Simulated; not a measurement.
Entries from a set of simulations; values are calculated unless marked as measured.

**Bands by layer and vacuum level of bilayer T-HfS2**

The cell holds 6 atoms: 4 S and 2 Hf. Its edges and angles: a = 3.640 Å, b = 3.640 Å, c = 23.914 Å, α = 90.0°, β = 90.0°, γ = 120.0°. It derives from HfS2. How the cell was made: sheets cut from a layered crystal; 2 sheets; fields of 0 to 0.4 V/Å follow.; then relaxed. Regions: L1, 1 atom (1 S); L2, 1 atom (1 Hf); L3, 1 atom (1 S); rest, 3 atoms (2 S and 1 Hf). Vacuum lies along c.

| Item | Value |
| --- | --- |
| method | DFT, PBEsol, plane-wave PAW, default files, scalar-relativistic |
| program | unnamed code |
| settings of one run | cutoff 420 eV, 12×12×1 k-mesh, Fermi-Dirac occupations, smearing width 0.02 eV, photon energies (21.2, 40.8, 1253.6, 1486.7, 9251.7) eV, gaussian fwhm 0.2 eV, lorentzian fwhm at zero 0.1 eV, lorentzian slope 0.05 eV per eV, sample temperature 300 K, light unpolarised, analyser angle 90 deg from the beam (unpolarised) or the polarisation (linear), emission gaussian fwhm 0.3 eV, emission angle 60 deg from the normal, DOS method Gaussian, spectral half width 0.15 eV, supercell matrix ([1, 0, 0], [0, 1, 0], [0, 0, 1]), paw, PAW set soft 2 |
| cost | 7 runs, 1.8 min in all on 4 threads of Arm Neoverse V2, shared host (the runs of this entry) |
| notes | Spin–orbit coupling is left out, which matters for the heavy atoms here. The affinity uses the Kohn–Sham gap, which is too small, so the true affinity is lower and the true ionisation potential usually higher. |
| ionisation potential | 6.37 eV |
| electron affinity (Kohn–Sham) | 5.16 eV |

The valence top of bilayer T-HfS2 lies 6.37 eV below the vacuum and the lowest empty level 5.16 eV. The gap on the path is indirect, from Γ to M.

[Hosts, paths, dates, database ids (printed as entryN), source tags and the programs' standing remarks are cut or masked in the printed files.]

[Maps of the electrostatic potential energy from the program leave out the sawtooth potential of an applied field or a dipole correction, so their vacuum need not be flat; work functions include it.]
